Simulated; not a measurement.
# C (Fd-3m): H_i (10-fold void), q = +1, part 2 of 2

Aim: the structure, spin and electronic states of H_i (10-fold void) in C (Fd-3m) with charge +1. The model is a cell of 128 host atoms with 1 H put in.

Plane-wave PAW DFT, PBEsol; relaxation and single points of a defect supercell at fixed charge in a uniform background.

So far. Step 2 (Relaxing the atoms, PBEsol): Among the atoms that came to bonding distance: C24–H129 1.19 Å (from 1.78); C31–H129 1.17 Å (from 1.54).

## (3) Levels and charges at this geometry

Level of this step: plane-wave PAW DFT, PBEsol; single point of a charged defect supercell on the structure relaxed with PBEsol; PAW set soft_1.

The relaxed structure is kept and the sampling changed to a 2×2×2 shifted mesh. This run also reports how far each state near the gap is spread.

The sampling is now a 2×2×2 shifted mesh.

Input file qp1.point/input.yaml:

```yaml
crystal:
  checkpoint: "../qp1.relax.run"
  host: checkpoint
total_charge: 1
basis:
  ecutwfc: 420
  xc_grid: 2
hamiltonian:
  xc: pbesol
  pseudopotentials: { kind: paw, paw: { folder: soft_1 }, xc_functional: pbe }
kpoints:
  mp_grid: { grid: [2, 2, 2], shift: [0.5, 0.5, 0.5] }
scf:
  occupations: { method: fermi_dirac, width: 0.01 }
  max_iter: 100
output:
  forces: true
  eigenvalues: true
  charged_corrections:
    epsilon: 5.87
    static_epsilon: 5.87
    defect_position: [0.1875, 0.6875, 0.6875]
  eigenstates: { localisation: true }
  populations: true
  band_densities: [{ bands: [v1, v1] }, { bands: [c1, c1] }]
  write_density: true
  write_potential: true
  volumetric_format: npy
checkpoint:
  read: "../qp1.relax.run"
  write: "../qp1.point.run"
  compress: false
  write_wavefunctions: false
  write_every: 100000
```

Launch:

```bash
$ dft run input.yaml --threads 4 --pin off --max-ram 7536MiB --backend cpu --events-out ev --progress --plain --runs-dir out
```

Numbers of over 12 decimals in the logs are rounded to 6 here.

The log of the run:

```text
[...]
crystal.checkpoint: the structure is that of <dir>, a `relax` run, at its step 13: its result, under pbesol at a charge of 1 e; 129 atoms read, 0 with a starting moment; crystal.structure_sha256 for this input is
[...]
Crystal: 129 atoms, lattice volume = 718.100 Å³
Basis set: ecut = 420 eV, 14163 PW (Γ), exchange–correlation on 144×144×144 points (8 copies of the dense FFT grid, shifted against one another)
Bands: 385, of which v1, the nominal top of the filled ones, is band 256 counted from 1 (255 counted from 0)
Symmetry: 1 space group operations
[...]
k-points: 4 of 8 (time reversal used)
[...]
iter 1 solved again at ethr=4.84e-6 eV; its pass at ethr=3.10e-3 eV (dr2=2.48e-2 eV) is discarded
[...]
SCF iter   6: F=-31599.290234 eV  HF=-31599.290234 eV  |F-HF|=9.39e-10  |Δ(HF+E_count)|=   3.22e-8  Δρ=1.60e-6  dr2=1.09e-8  ethr=1.95e-11  ⟨swp⟩=15.0  Hψ=10054  notcnv=0
SCF 1 converged in 6 iterations: F = -31599.290234 eV  dr2 = 1.09e-8
[...]
SCF converged after 6 iterations
Free energy (F): -31599.290234 eV
[...]
Internal energy: -31599.290234 eV  (E = F + TS)
E sigma→0 (E₀):  -31599.290234 eV
Fermi energy:    14.804471 eV
[...]
--- Forces (eV/Å), atoms counted from 1 ---
  atom   1  C      0.03241928     0.03503399     0.03242125
  atom   2  C     -0.03639329    -0.03921096    -0.03153971
  [... 27 atoms left out ...]
  atom  30  C     -0.05532824    -0.00646799    -0.04618743
  atom  31  C      0.11125928    -0.22366163     0.00502258
  atom  32  C     -0.02250373    -0.02710661    -0.02719665
  [... 21 atoms left out ...]
  atom  54  C     -0.03583912    -0.04152408    -0.02704431
  atom  55  C      0.02635900     0.04184951     0.08137830
  atom  56  C     -0.04362289    -0.02287455    -0.03525335
  [... 4 atoms left out ...]
  atom  61  C      0.02851116     0.02850183     0.03572443
  atom  62  C     -0.03529911    -0.03792702    -0.03034403
  atom  63  C      0.02038806     0.03884417     0.03352485
  [... 65 atoms left out ...]
  atom 129  H     -0.07867161     0.10478772    -0.03680193
  max |Σ_I F_I| component: 1.07e-5 eV/Å
--- Charged-cell corrections in eV (Makov–Payne, q = +1.000 e, ε = 5.870) ---
[...]
E_corr1          = +0.395605  (monopole, q²α_M/2εL)
[...]
--- Band table (eV) ---
[...]
[... further k-points left out ...]
--- Löwdin populations: 129 sites ---
  site symbol       q [e]
     0      C      3.9832
     1      C      3.9798
  [... 27 atoms left out ...]
    29      C      3.9870
    30      C      3.9560
    31      C      3.9813
  [... 21 atoms left out ...]
    53      C      3.9869
    54      C      3.9832
    55      C      3.9991
  [... 4 atoms left out ...]
    60      C      3.9890
    61      C      3.9843
    62      C      3.9973
  [... 65 atoms left out ...]
   128      H      0.6524
  spilling = 0.003275 (of n_electrons = 512.000000)
--- Band densities, each state counted as filled ---
  window                                       electrons  max residual (eV)  cut levels
  bands: [v1, v1]                               2.000000             3.1e-9           0
  bands: [c1, c1]                               2.000000             4.1e-4           0
```

The job ended after 2.2 min (4 threads of Arm Neoverse V1, shared host; peak memory 4.8 GiB; 7.8 min of CPU time).

Under PBEsol at a 2×2×2 shifted mesh the largest force component on this structure is 0.22 eV/Å, so it isn't at rest in these settings.

States next to the filling edge at the first k-point, on the run's own zero (eigenstates.tsv). The participation number counts the atoms that a state is spread over, of 129; bands count from 0.

| spin | band | energy (eV) | occupation | participation | largest share on | share |
| --- | --- | --- | --- | --- | --- | --- |
| both | 250 | 12.052 | 2.00 | 98.7 | C3 | 0.02 |
| both | 251 | 12.296 | 2.00 | 124.6 | C67 | 0.01 |
| both | 252 | 12.311 | 2.00 | 126.0 | C108 | 0.01 |
| both | 253 | 12.829 | 2.00 | 123.5 | C67 | 0.01 |
| both | 254 | 13.328 | 2.00 | 124.4 | C74 | 0.01 |
| both | 255 | 13.348 | 2.00 | 126.1 | C75 | 0.01 |
| both | 256 | 16.260 | 0.00 | 7.3 | C31 | 0.26 |
| both | 257 | 17.667 | 0.00 | 35.3 | H129 | 0.11 |
| both | 258 | 18.025 | 0.00 | 113.7 | C24 | 0.02 |
| both | 259 | 18.063 | 0.00 | 118.1 | C32 | 0.02 |
| both | 260 | 18.079 | 0.00 | 120.6 | C32 | 0.02 |

Under PBEsol at the first k-point of a 2×2×2 shifted mesh, the highest filled state is spread over 126 of 129 atoms, and the lowest empty one, 2.91 eV above it, is spread over 7 of 129 atoms.

Löwdin populations of the atoms near the centre, and their excess over far atoms of the same element, which can also hold differences between inequivalent host sites (the log counts sites from 0):

| atom | distance from the centre (Å) | electrons | excess |
| --- | --- | --- | --- |
| H129 | 1.01 | 0.652 | - |
| C61 | 1.54 | 3.989 | 0.007 |
| C63 | 1.55 | 3.997 | 0.016 |
| C55 | 1.60 | 3.983 | 0.002 |
| C31 | 1.60 | 3.956 | -0.026 |
| C62 | 1.79 | 3.984 | 0.003 |
| C56 | 1.79 | 3.999 | 0.017 |
| C54 | 1.79 | 3.987 | 0.005 |

Smooth density of the highest filled band in the ac plane at fractional y = 0.688, through the centre, with atoms of H within 0.45 Å of it.

Ten steps, logarithmic in the rise over the least value, from '_' (0.00 × 1e-2 Å⁻³) to '@' (1.15 × 1e-2 Å⁻³), each cell a mean:
```
##%%**==____--**%%**--____--**##**--____==**%%**==..__--
::====--______::====--..____::====--..____::====--..____
..................::::::....::::::--::........::::..____
====::....--++++==--::::--++**++--::::--++++==--::..::--
**##**--..==##%%##++--..==##@@%%**--..==##@@%%++--..::++
######++::--##@@%%**--..--##@@@@##==..--##@@@@##==....==
==****==::..==**##**::____==##%%##--____==##%%##==____..
__::::::..__..::====--..____::==++--..____::====--..____
::....::::..::::....::::..::::::::----::::::::::::::....
++==--::::--++**++--::----++**++==----==++**++==----==++
@@%%++::..==##%%##++--::==##%%%%**--::++##@@%%**--::==##
@@@@##--__--##@@@@**--..--**@@@@##==..--##@@@@##==..--##
##%%##==____==**##**--____==##%%**--____==##%%##==..__--
::====--..____::====--..____--====--..____::====--..____
::::..::::....::::::----....::::::----::..::::::----::..
++++--::----==++++--::----==++++==::--====++++------==++
%%%%**--::==##%%%%**--::==**%%%%**--::++##%%%%**--::++##
@@@@##==..--**%%@@##==..--**%%%%##==..--##@@@@##==..--##
##%%##==____--**##**--____--**##**--____==**%%**==..__--
::====::..____::====--..____::====--..____::====--..____
..::::::::....::::::::::....::::::--::......::::::::..__
====--::----++++++--::----==++++--::--====++==--::----==
%%##++::::==##%%%%++--::==##%%%%**--::==##%%##++--::==##
@@@@##--__::##@@@@##==..--**@@@@##==..--##@@@@##==..--##
```
Columns run along a (10.1 Å), rows up along c (10.1 Å). Atoms in or near the plane, at fractional coordinates: H at (0.10, 0.79).

Smooth density of the lowest empty band in the ac plane at fractional y = 0.688, through the centre, with atoms of H within 0.45 Å of it.

Ten steps, logarithmic in the rise over the least value, from '0' (0.00 Å⁻³) to '9' (0.26 Å⁻³), each cell a mean:
```
0122100000000000000122200000
0012210000000000000122200011
2101221100000000000122100233
6520122210000000000122101356
9863012210000000000011100368
9986200000000000000000000247
7886310011000000000001000025
3554311011000000000000000001
0122110000000000000000000000
0000000000000000000000000000
0111122000000000000000000010
0122223200000000000000000001
0012122210000000000000000000
0001111100000000000000000000
0000000000000000000000000000
0000000000000000000000000000
0000000000000000000000000000
0000000000000000000000000000
0000000000000000000000000000
0000000000000000000000000000
0000000000000000000000000000
0000000000000000000000000010
0000000000000000000000000011
0111000000000000000121000000
```
Columns run along a (10.1 Å), rows up along c (10.1 Å). Atoms in or near the plane, at fractional coordinates: H at (0.10, 0.79).

Electrostatic potential energy in the ac plane at fractional y = 0.688, through the centre, with atoms of H within 0.45 Å of it. With pseudopotentials it is smooth inside the atoms' cores, unlike the true potential.

Values in eV, 13 rows by 16 columns, each cell a mean:
```
  6   8  14  14   7   8  14  14   7   8  14  14   6   8  14  13
 11  11  13  12  13  13  13  13  13  13  13  12  13  13  13  12
 -1  -7   8   4  -7   9  13   4  -7   9  13   4  -7   9  13   8
  5   3   9  11   0   6  14  12   0   6  14  12   0   5  14  13
 13  12  13  13  13  13  14  14  13  13  14  14  13  13  14  13
 -1  11  13   5  -1  11  13   6   0  11  13   6   0  11  13   6
 -7   4  14  10  -7   4  14  10  -6   4  14  10  -6   4  14  10
 13  12  14  14  13  12  14  14  13  12  14  14  13  12  14  14
  6  12  13   8   6  12  13   8   6  12  13   8   6  12  13   8
-11   5  14   7 -11   5  14   7 -11   5  14   7 -11   5  14   7
 11  10  14  14  11  10  14  14  11  10  14  14  11  11  14  14
 11  13  13  11  11  13  13  11  11  13  13  10  10  13  13  10
-12   7  13   5 -12   7  14   5 -12   7  13   4 -12   6  13   5
```
Columns run along a (10.1 Å; values clipped at the 3rd and 97th percentile), rows up along c (10.1 Å). Atoms in or near the plane, at fractional coordinates: H at (0.10, 0.79).

From the caveats of place-levels on the PBEsol run of this state at a 2×2×2 shifted mesh, each cut to its opening words:

- charge +1: it parts from the run at its places by a charge that spreads by about 1.7 Å along one vector (1.4 Å or more is wide), by its potential at epsilon 5.87, taken [...]

## (4) Summary of results

```yaml
charge: +1
total_moment: none, the run has no spin polarisation
energy_gained_in_the_first_finished_relaxation_of_this_state_as_set_up: 7.82 eV, from the start as set up
largest_displacement_from_the_places_given_at_the_start: 1.01 Å
neighbours_of_h129: C 1.17, C 1.19, C 1.60, C 1.69, C 1.98, C 1.99, C 2.04 Å
highest_filled_state_at_the_first_k_point: spread over 126 of 129 atoms
lowest_empty_state_at_the_first_k_point: 2.91 eV above it, spread over 7 of 129 atoms
```

**Reading.** At charge +1 the cell relaxes by 7.82 eV from its start (a figure that depends in part on that start) in its first finished relaxation; after the last one (PBEsol) atoms stand up to 1.01 Å from the places given at the start; at the first k-point the highest filled state is spread over 126 of 129 atoms and the lowest empty one lies 2.91 eV above it. place-levels (PBEsol) holds charge +1 at 0 μB, and puts (+1/0) at 2.08 eV above the valence top, with a gap of 4.02 eV. The energy fell by 7.818 eV from the randomly displaced start; against the sites as typed, H129 ends farthest off, by 1.01 Å, once the mean shift is taken out. H129 ends 1.01 Å from where it was put, so the defect's name tells the start alone. Against a neutral run at the same places, place-levels reads the difference in charge as wide (1.72 Å where it is widest against the cell, wide from 1.42 Å); the carrier so read can be that of either run. Limits: PBEsol makes the gap too small and tends to spread out bound carriers; force components of up to 0.22 eV/Å remain in a run at the final settings.

[Logs are printed without paths, hosts, clocks, repeated set-up lines and the standing remarks that a program may print on its own settings, such as how far it seeks lower states.]

[Hosts, paths, dates, database ids (printed as entryN), source tags and the programs' standing remarks are cut or masked in the printed files.]

[A defect's name tells the site on which it was built; relaxed atoms can leave that site.]

[For some hosts the program warned that the k-mesh of the response run may be too coarse for force constants and the static dielectric constant; such warnings are not shown here.]
